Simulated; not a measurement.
# Sc (P6_3/mmc): coupling and resistivity by level of theory, part 2 of 5

Each step names its level of theory.

So far. Step 2 (Relaxing tightly for phonons): The largest force is now zero by symmetry and the largest stress component 0.0095 GPa. Step 3 (Relaxing tightly for phonons (LDA, PAW)): The largest force is now zero by symmetry and the largest stress component 0.0029 GPa, small enough for phonons.

## Step 4: Electron–phonon run: LDA at its own relaxed cell (continued)

Level of this step: DFT LDA, scalar-relativistic, plane waves, PAW.

Eliashberg function α²F against phonon energy; read off at these points:

```csv
phonon energy (meV),α²F,α²F tr
1.0,0,0
2.0,1.0e-4,0
3.0,2.3e-4,1.0e-4
4.0,0.00108,2.6e-4
5.0,0.00256,7.7e-4
6.0,0.00458,0.00164
7.0,0.00762,0.00330
8.0,0.0117,0.00597
9.0,0.0176,0.0102
10.0,0.0260,0.0171
11.0,0.0407,0.0306
12.0,0.0703,0.0631
13.0,0.473,0.640
14.0,0.398,0.527
15.0,0.336,0.406
16.0,0.281,0.342
17.0,0.269,0.288
18.0,0.197,0.182
19.0,0.253,0.267
20.0,0.280,0.312
21.0,0.299,0.348
21.4,0.336,0.382
22.0,0.294,0.330
23.0,0.278,0.309
24.0,0.297,0.351
25.0,0.502,0.636
25.4,0.674,0.878
26.0,0.479,0.596
27.0,0.234,0.277
28.0,0.0950,0.0941
29.0,0.0334,0.0203
```

Resistivity, by row:

```csv
T (K),ρ_xx (μΩ cm),ρ_yy,ρ_zz,"ρ by Ziman's lowest order, mean","ρ by relaxation times, mean",within 2 % of the coarser mesh
20,0.02869,0.02869,0.009891,0.04823,0.0311,no
50,2.291,2.291,0.9092,2.717,1.861,no
80,8.889,8.889,3.553,8.479,6.763,no
100,14.29,14.29,5.662,12.77,10.67,no
150,27.82,27.82,10.92,23.49,20.45,no
200,40.64,40.64,15.95,33.89,29.79,no
273,58.66,58.66,23.07,48.79,42.97,no
300,65.22,65.22,25.68,54.27,47.79,no
400,89.39,89.39,35.32,74.64,65.56,no
500,113.5,113.5,45.04,95.19,83.33,no
600,137.5,137.5,54.91,115.9,101.1,no
800,184.9,184.9,75.21,157.6,136.2,no
```

Some points of the scattering mesh along the symmetry lines, up to three branches each (those of largest λ), at most 39 rows; the frequencies are those of the scattering step, which can differ from the solved and plainly interpolated ones; single rows converge slowly. Mode couplings:

```csv
q1,q2,q3,branch,ħω (meV),λ_q,half width (meV)
0.3333,0,0,1,13.45,0.0748,0.0744
0.3333,0,0,2,13.87,0.0902,0.0954
0.3333,0,0,5,24.86,0.141,0.48
0.3333,0.3333,0,1,21.02,0.193,0.469
0.3333,0.3333,0,2,21.02,0.193,0.469
0.3333,0.3333,0,6,26.57,0.126,0.489
0,0,0.125,3,6.01,0.118,0.0235
0,0,0.125,4,16.42,0.0997,0.148
0,0,0.125,5,16.42,0.0997,0.148
0.0833,0,0.5,3,13.02,0.0583,0.0543
0.0833,0,0.5,5,21.47,0.0648,0.164
0.0833,0,0.5,6,21.47,0.0648,0.164
0.4167,0,0.5,1,16.38,0.151,0.222
0.4167,0,0.5,2,16.38,0.151,0.222
0.4167,0,0.5,5,25.8,0.089,0.326
0.25,0.25,0.5,1,12.93,0.245,0.225
0.25,0.25,0.5,2,12.93,0.245,0.225
0.25,0.25,0.5,3,22.64,0.0744,0.21
0.5,0,0.375,1,14.92,0.183,0.224
0.5,0,0.375,3,18.34,0.158,0.291
0.5,0,0.375,5,24.48,0.14,0.462
0.3333,0.3333,0.5,1,12.68,0.279,0.246
0.3333,0.3333,0.5,2,12.68,0.279,0.246
0.3333,0.3333,0.5,5,24.86,0.104,0.352
0.3333,0.3333,0,1,21.02,0.193,0.469
0.3333,0.3333,0,2,21.02,0.193,0.469
0.3333,0.3333,0,6,26.57,0.126,0.489
```

Largest shares of lambda; single rows converge slowly. Strongest modes:

```csv
q1,q2,q3,star,branch,ħω (meV),λ_q,half width (meV)
0.25,0.3333,0.375,24,1,12.79,0.2707,0.2435
0.25,0.3333,0.375,24,2,13.91,0.2587,0.2749
0.1667,0.3333,0.25,24,1,13.29,0.2431,0.2358
0.1667,0.3333,0.375,24,1,12.82,0.2405,0.2173
0.25,0.3333,0.25,24,1,14.29,0.2324,0.2609
0.08333,0.4167,0.25,24,1,13.68,0.2238,0.2302
0.08333,0.3333,0.25,24,1,12.97,0.2212,0.2046
0.1667,0.3333,0.375,24,2,15.11,0.214,0.2685
```

300 K. Table of cumulative share of the conductivity by mean free path:

```csv
mean free path (nm),along x,along z
1,0.00288,0.0111
1.12,0.00730,0.0203
1.26,0.0191,0.0367
1.41,0.0751,0.0543
1.58,0.161,0.125
1.78,0.273,0.297
2.00,0.367,0.493
2.24,0.557,0.622
2.51,0.788,0.742
2.82,0.878,0.822
3.16,0.976,0.958
```

Resistivity by mesh:

```csv
mesh,T (K),mean rho (μΩ cm)
12x12x8,20,0.02242
12x12x8,300,52.04
12x12x8,800,148.3
6x6x4,20,0.02381
6x6x4,300,59.77
6x6x4,800,164.5
```

No LO-TO term; unit eigenvectors of the mass-weighted matrix. Modes at Γ:

```csv
mode,frequency (cm⁻¹),symmetry
1,0.0,unnamed
2,0.0,unnamed
3,0.0,unnamed
4,150.5,E2g
5,150.5,E2g
6,246.7,B1g
```

Displacements in mode 5 (150.5 cm⁻¹), the largest set to 1:
```
Sc1 -1.00  0.00  0.00
Sc2  1.00  0.00  0.00
```

Displacements in mode 6 (246.7 cm⁻¹), the largest set to 1:
```
Sc1  0.00  0.00  1.00
Sc2  0.00  0.00 -1.00
```

Harmonic mean-square displacement, third of the trace. U eq, by row:

```csv
T (K),Sc1 U_eq (Å²),Sc2 U_eq (Å²)
0,0.00245,0.00245
100,0.00344,0.00344
300,0.00815,0.00815
600,0.01585,0.01585
```

By its own test the run is not converged in the mesh. λ = 0.551 and 52.0 μΩ cm at 300 K. The run's own test puts 23 % between its two finest meshes on the component of the resistivity at 300 K that moves most, so it is not converged.

## Step 5: Relaxing tightly for phonons (PBEsol, PAW)

The cell is relaxed at this level, with tight thresholds.

This step: DFT PBEsol, scalar-relativistic, plane waves, PAW.

Contents of input.yaml:

```yaml
crystal:
  lattice:
    - [3.3196259682, 0.0, 0.0]
    - [-1.6598129841, 2.8748804195, 0.0]
    - [0.0, 0.0, 5.1634992892]
  atoms:
    - { symbol: Sc, position: [0.3333333333, 0.6666666667, 0.25] }
    - { symbol: Sc, position: [0.6666666667, 0.3333333333, 0.75] }
kpoints:
  mp_grid: { grid: [12, 12, 6] }
hamiltonian:
  xc: pbesol
scf:
  occupations: { method: methfessel_paxton, width: 0.2 }
output:
  forces: true
  stress: true
  eigenvalues: true
relax:
  adjacent_minimum: "off"
  f_tol: 0.001
  max_steps: 60
  cell: { stress_tol: 0.01 }
```

Launch:

```bash
dft run input.yaml --threads 4 --pin off --max-ram 10240MiB --backend cpu --events-out ev --progress --plain --runs-dir out
```

Numbers of over 12 decimals in the logs are rounded to 6 here.

The log of the run:

```text
[the first part of the log is left out]
  E_xc         = -206.297624
  E_vxc        = -256.590521  (∫ρ·V_xc dr)
  E_paw        = -1864.203964  (= ΣΔE_a)
  E_vpaw       = -232.061569  (= ΣTr[D̂ρ^β])
  E_aug_tail   = 0.000019  (compensation charges beyond the density's cutoff)
  E_ewald      = -1753.112262
  E_core_change = 0.258050  (= ΣΔE_core)
  E_smearing   = -0.002380  (= −TS)
  E_closure    = -0.000000  (closes the sum)
  Σ components = -4222.739150   (vs F -4222.739150, Δ=0.00e0)
[...]
--- Stress (GPa, compression-positive) ---
        0.000860      -0.000000       0.000000
       -0.000000       0.000860      -0.000000
        0.000000      -0.000000       0.000172
  P = ⅓ Tr σ = 0.0006 GPa (0.006 kbar)
--- Band table (eV; the first three rows and the last of 76) ---
[...]
--- Relaxed structure (5 steps of the walk, 5 accepted, 1 SCFs on fresh bases) ---
[...]
cell:  # Å, volume = 47.2480 Å³
    - [3.277125, 0, 0]
    - [-1.638563, 2.838074, -1.5409303138355948e-18]
    - [0, -2.76762557711803e-18, 5.080035]
  atoms:
    - { symbol: Sc, position: [0.333333, 0.666667, 0.25] }
    - { symbol: Sc, position: [0.666667, 0.333333, 0.75] }
```

Elapsed: 3.5 s, on 4 threads of Arm Neoverse V2, shared host; peak memory 0.38 GiB.

Relaxation path:

```csv
step,energy less that of the first step (eV),largest force component (eV/Å),pressure (GPa),volume (Å³)
1,0.0000,0.0000,-2.24,49.28
2,-0.0139,0.0000,0.60,46.77
3,-0.0148,0.0000,-0.03,47.27
4,-0.0148,0.0000,0.00,47.25
5,-0.0148,0.0000,0.00,47.25
6,-0.0147,0.0000,0.00,47.25
```

The log counts 1 steps on a newly chosen plane-wave basis, not all of them marked here; energy and pressure can jump at such steps.

```csv
"conventional cell, symmetrised",before,after,change
a (Å),3.320,3.277,-1.3 %
b (Å),3.320,3.277,-1.3 %
c (Å),5.163,5.080,-1.6 %
volume (Å³/atom),24.64,23.62,-4.1 %
```

Final coordinates:

```
Sc
1.0
     3.27713    0.00000    0.00000
    -1.63856    2.83807    0.00000
     0.00000    0.00000    5.08004
Sc
2
Direct
  0.33333 0.66667 0.25000
  0.66667 0.33333 0.75000
```

This step gave:

* pressure: 6.31e-4 GPa
* volume per atom: 23.62 Å³

The largest force is now zero by symmetry and the largest stress component 8.6e-4 GPa, small enough for phonons.

## Step 6: Electron–phonon run: PBEsol at its own relaxed cell

The functional sets the lattice constant, the bands and the force constants.

Contents of input.yaml:

```yaml
crystal:
  lattice:
    - [3.2771253604, 0.0, 0.0]
    - [-1.6385626802, 2.8380738135, 0.0]
    - [0.0, 0.0, 5.0800353639]
  atoms:
    - { symbol: Sc, position: [0.3333333333, 0.6666666667, 0.25] }
    - { symbol: Sc, position: [0.6666666667, 0.3333333333, 0.75] }
kpoints:
  mp_grid: { grid: [9, 9, 4] }
hamiltonian:
  xc: pbesol
scf:
  occupations: { method: methfessel_paxton, width: 0.2 }
output:
  eigenvalues: true
phonons:
  method: dfpt
  qmesh: [3, 3, 1]
  temperatures: { t_max: 1000, t_step: 50 }
  qpath:
    path:
      - [[0.0, 0.0, 0.0], [0.5, 0.0, 0.0], [0.33333333, 0.33333333, 0.0], [0.0, 0.0, 0.0], [0.0, 0.0, 0.5], [0.5, 0.0, 0.5], [0.33333333, 0.33333333, 0.5], [0.0, 0.0, 0.5]]
      - [[0.5, 0.0, 0.5], [0.5, 0.0, 0.0]]
      - [[0.33333333, 0.33333333, 0.5], [0.33333333, 0.33333333, 0.0]]
    npoints: 10
  electrical_resistivity:
    mesh: [12, 12, 8]
    temperatures: [20.0, 50.0, 80.0, 100.0, 150.0, 200.0, 273.0, 300.0, 400.0, 500.0, 600.0, 800.0]
  superconductivity: { mesh: [12, 12, 8], eliashberg_equations: false }
```

The log of the run:

```text
[...]
Crystal: 2 atoms, lattice volume = 47.248 Å³
Basis set: ecut = 420 eV, 953 PW (Γ), exchange–correlation on 48×48×72 points (8 copies of the dense FFT grid, shifted against one another)
Bands: 15, of which v1, the nominal top of the filled ones, is band 11 counted from 1 (10 counted from 0)
Symmetry: 24 space group operations
k-points: 36 of 324
[...]
SCF iter   1: F=—  HF=-4222.754200 eV  |F-HF|=—  |Δ(HF+E_count)|=         —  Δρ=4.70e-3  dr2=9.65e-3  ethr=1.77e-3  ⟨swp⟩=3.2  Hψ=2000  notcnv=0
[...]
SCF iter   7: F=-4222.750343 eV  HF=-4222.750343 eV  |F-HF|=9.09e-13  |Δ(HF+E_count)|=  1.55e-11  S|Δr|=    0.00e0  Δρ=3.51e-8  dr2=3.31e-13  ethr=1.00e-12  ⟨swp⟩=4.8  Hψ=1964  notcnv=0
SCF 1 converged in 7 iterations: F = -4222.750343 eV  dr2 = 3.31e-13
[...]
SCF iter   1: F=—  HF=-4222.754200 eV  |F-HF|=—  |Δ(HF+E_count)|=         —  Δρ=4.70e-3  dr2=9.65e-3  ethr=1.77e-3  ⟨swp⟩=3.2  Hψ=2000  notcnv=0
[...]
SCF iter   7: F=-4222.750343 eV  HF=-4222.750343 eV  |F-HF|=9.09e-13  |Δ(HF+E_count)|=  1.55e-11  S|Δr|=    0.00e0  Δρ=3.43e-8  dr2=3.29e-13  ethr=1.00e-12  ⟨swp⟩=2.1  Hψ=1083  notcnv=0
SCF 2 converged in 7 iterations: F = -4222.750343 eV  dr2 = 3.29e-13
[...]
SCF converged after 7 iterations
[...]
Free energy (F): -4222.750343 eV
[...]
Internal energy: -4222.757508 eV  (E = F + TS)
E sigma→0 (E₀):  -4222.752135 eV
Entropy (-TS):   0.007165 eV (3.582 meV/atom)
Fermi energy:    9.637049 eV
[...]
--- Band table (eV; the first three rows and the last of 36) ---
  k-point 0: bands = [... 7 lower, -17.8964, 4.4339, 7.9467, 10.3948, 11.2716, 11.2716, 11.5875, 11.7578]
  k-point 1: bands = [... 7 lower, -17.9530, 4.8696, 7.3938, 10.2766, 11.1251, 11.1251, 11.2978, 11.5129]
  k-point 2: bands = [... 7 lower, -17.9810, 6.0362, 6.0362, 10.6630, 10.6630, 11.1760, 11.1760, 11.1760]
  k-point 35: bands = [... 7 lower, -17.9850, 9.2063, 9.2063, 9.4869, 9.4869, 9.9405, 9.9405, 12.1320]
[...]
ASR residual: 1.314e-5 → 0.000e0 eV/Å²; symmetrization residual: 3.185e-12 eV/Å²
  ASR residual per site (eV/Å²): 1.31e-5 1.31e-5
  Γ frequencies (cm⁻¹): 0.00 0.00 0.00 147.83 147.83 239.69
--- Phonons (arbitrary-q DFPT): 3 irreducible q on the 3×3×1 mesh ---
[...]
interpolated dispersion: 93 rows × 6 modes
[...]
--- Electrical resistivity: potentials and phonons of a 3×3×1 supercell ---
[...]
at the Fermi level of each mesh (of a tensor a third of its trace):
[...]
12×12×8                     1.8539              3.8514    0.4389    0.4872          20.721
          6×6×4                     1.6716              3.3174    0.3971    0.4570          20.903
  resistivity on the deck's mesh, µΩ·cm:
[...]
20.00     7.2805e-3              no     8.7756e-3     8.7756e-3     4.2902e-3       1.4226e-2         1.6489e-2
     50.00     8.7874e-1              no      1.0968e0      1.0968e0     4.4264e-1        1.4183e0          1.0196e0
     80.00      4.5760e0              no      5.7107e0      5.7107e0      2.3065e0        5.8581e0          4.7092e0
    100.00      8.1230e0              no      1.0132e1      1.0132e1      4.1057e0        9.5182e0          8.0442e0
    150.00      1.7610e1              no      2.1950e1      2.1950e1      8.9283e0        1.8954e1          1.6814e1
    200.00      2.6700e1              no      3.3266e1      3.3266e1      1.3568e1        2.8178e1          2.5255e1
    273.00      3.9365e1              no      4.9001e1      4.9001e1      2.0092e1        4.1344e1          3.7089e1
    300.00      4.3953e1              no      5.4690e1      5.4690e1      2.2479e1        4.6172e1          4.1386e1
    400.00      6.0744e1              no      7.5442e1      7.5442e1      3.1347e1        6.4010e1          5.7129e1
    500.00      7.7354e1              no      9.5850e1      9.5850e1      4.0361e1        8.1837e1          7.2698e1
    600.00      9.3830e1              no      1.1596e2      1.1596e2      4.9577e1        9.9654e1          8.8102e1
    800.00      1.2634e2              no      1.5519e2      1.5519e2      6.8648e1        1.3517e2          1.1832e2
[...]
not converged in the mesh (λ; λ_tr; the resistivity at 20 K by 33.60 %; the resistivity at 50 K by 50.38 %; the resistivity at 80 K by 47.11 %; the resistivity at 100 K by 45.43 %; the resistivity at 150 K by 43.75 %; the resistivity at 200 K by 43.23 %; the resistivity at 273 K by 42.34 %; the resistivity at 300 K by 41.91 %; the resistivity at 400 K by 40.05 %; the resistivity at 500 K by 38.09 %; the resistivity [...]
  vibrations of 9 cells: unjudged by the run; compare a larger repeat
[...]
between the force constants' wavevectors the phonons are obtained by Fourier interpolation alone: along a vector of fewer than three repeats the shortest translation of the supercell is 5.080 Å, and under 7.918 Å the phonon self-energy is left out by default: enlarge phonons.supercell (under dfpt, phonons.qmesh)
--- Superconductivity: potentials and phonons of a 3×3×1 supercell ---
[...]
mesh         λ    ħω_log (meV)  μ* declared at (meV)
        12×12×8    0.4389          20.721               21.882
          6×6×4    0.3971          20.903               21.939
  λ by the species' shares of the modes' patterns: Sc 0.4389
[...]
0.08      2.366         2.408             -             -             -             -              -
      0.10      1.647         1.674             -             -             -             -              -
      0.12      1.075         1.091             -             -             -             -              -
      0.13      0.843         0.855             -             -             -             -              -
      0.14      0.645         0.654             -             -             -             -              -
      0.16      0.347         0.351             -             -             -             -              -
      0.20      0.060         0.061             -             -             -             -              -
[...]
vibrations of 9 cells: unjudged by the run; compare a larger repeat
[...]
```

Wall time 40 s (4 threads); peak memory 0.75 GiB; 2.4 min of CPU time.

Numbers from this step:

```yaml
zero_point_energy: 0.06499 eV/cell
highest_frequency_solved_or_plainly_interpolated: 239.7 cm⁻¹
debye_temperature_second_moment: 332 K
resistivity_at_300_k: 43.95 μΩ cm, mean of the axes
coupling_constant_lambda: 0.4389
density_of_states_at_the_fermi_level: 1.854 states/eV a spin and cell
log_mean_phonon_energy_omega_log: 20.72 meV
transport_coupling_constant_lambda_tr: 0.473, 0.473, 0.5155 (xx, yy, zz)
drude_plasma_energy: 3.09, 3.09, 5.04 eV (xx, yy, zz)
resistivity_times_mean_free_path: 14.3, 14.3, 5.2 × 10⁻¹⁶ Ω m² (xx, yy, zz)
second_moment_phonon_energy_omega: 21.88 meV
coupling_lambda_by_branch: 0.0726, 0.0875, 0.0664, 0.079, 0.067, 0.0663 (branches by rank of frequency)
```

The Eliashberg function α²F has structure finer than the step of the table below, so its rows give means over 1 meV, whole bins alone (the curve runs from 0.116 to 29.6 meV). Peaks (meV: height): α²F 22.9: 0.768, 26.6: 0.830; α²F tr 22.9: 1.01, 26.6: 1.18.

Table of Eliashberg function α²F by phonon energy; means over each step:

```csv
phonon energy (meV),α²F,α²F tr
2,4.1e-5,0
3,2.0e-4,4.8e-5
4,7.6e-4,1.7e-4
5,0.00184,5.0e-4
6,0.00346,0.00101
7,0.00606,0.00195
8,0.00908,0.00353
9,0.0126,0.00576
10,0.0169,0.00863
11,0.0229,0.0128
12,0.0311,0.0189
13,0.0420,0.0279
14,0.0558,0.0411
15,0.0789,0.0639
16,0.111,0.0998
17,0.159,0.154
18,0.217,0.224
19,0.279,0.295
20,0.316,0.361
21,0.368,0.442
22,0.356,0.425
23,0.519,0.645
24,0.395,0.461
25,0.443,0.528
26,0.559,0.733
27,0.507,0.670
28,0.125,0.132
29,0.0492,0.0343
```

Resistivity, by row:

```csv
T (K),ρ_xx (μΩ cm),ρ_yy,ρ_zz,"ρ by Ziman's lowest order, mean","ρ by relaxation times, mean",within 2 % of the coarser mesh
20,0.008776,0.008776,0.00429,0.01423,0.01649,no
50,1.097,1.097,0.4426,1.418,1.02,no
80,5.711,5.711,2.306,5.858,4.709,no
100,10.13,10.13,4.106,9.518,8.044,no
150,21.95,21.95,8.928,18.95,16.81,no
200,33.27,33.27,13.57,28.18,25.26,no
273,49,49,20.09,41.34,37.09,no
300,54.69,54.69,22.48,46.17,41.39,no
400,75.44,75.44,31.35,64.01,57.13,no
500,95.85,95.85,40.36,81.84,72.7,no
600,116,116,49.58,99.65,88.1,no
800,155.2,155.2,68.65,135.2,118.3,no
```

By its own test the run is not converged in the mesh. λ = 0.439 and 44.0 μΩ cm at 300 K, against 0.551 and 52.0 in the run with LDA at its own relaxed cell (-20.3 % and -15.5 %). N(E_F) moves by +6.0 % and the coupling-weighted phonon energy by +13.8 %; λ goes as N/ω², which would give -18.2 % if the matrix elements stayed. The run's own test puts 42 % between its two finest meshes on the component of the resistivity at 300 K that moves most, more than that change; on the next coarser mesh the mean ρ changes by -16.9 % between the two runs, against -15.5 % on the finest. Other meshes differ between these two runs as well, so not all of this comes from the named setting. By the run's own test λ moves by 10 % between its two finest scattering meshes.

(Part 2 of 5 ends here.)

[Logs are printed without paths, hosts, clocks, repeated set-up lines and the standing remarks that a program may print on its own settings, such as how far it seeks lower states.]

[Hosts, paths, dates, database ids (printed as entryN), source tags and the programs' standing remarks are cut or masked in the printed files.]
